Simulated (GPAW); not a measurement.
# Calculated records

```
! title: Optical response of Be2C
! method: DFT, PBE, plane-wave PAW (GPAW data sets), scalar-relativistic, RPA, optical limit (and 2 further levels or steps)
! program: GPAW 26.7.0
! settings of one run: response mesh 12×12×12, line width 0.15 eV, local field cutoff 60 eV, cutoff 500 eV, RPA kernel
! cost: 3 runs, 18 s in all on 1 thread of Arm Neoverse V2, shared host (the runs of this entry)
! notes: The database entry behind the starting cell differs from later determinations by our own check (0.1 to 0.3 % short, probably kX units). Excitons and phonon-assisted transitions are missing; PBE gaps are as a rule too small, which pulls the onset down and ε∞ up. Distinct maxima of Im ε, read by a parabola through the highest points, lie at 7.31 eV (23), 8.25 eV (19) and 10.48 eV (6.3).
! electronic dielectric constant ε∞, mean over x, y and z (by symmetry where fewer were run) (RPA): 6.64
! main peak of Im epsilon, first axis: 7.31 eV
CELL_PARAMETERS angstrom
0.00000 2.16500 2.16500
2.16500 0.00000 2.16500
2.16500 2.16500 0.00000
ATOMIC_POSITIONS crystal
C 0.00000 0.00000 0.00000
Be 0.75000 0.75000 0.75000
Be 0.25000 0.25000 0.25000
```

[Machine, clock and banner lines and Python warnings are left out of the logs.]

[Logs are printed without paths, hosts, clocks, repeated set-up lines and the standing remarks that a program may print on its own settings, such as how far it seeks lower states.]

[Hosts, paths, dates, database ids (printed as entryN), source tags and the programs' standing remarks are cut or masked in the printed files.]
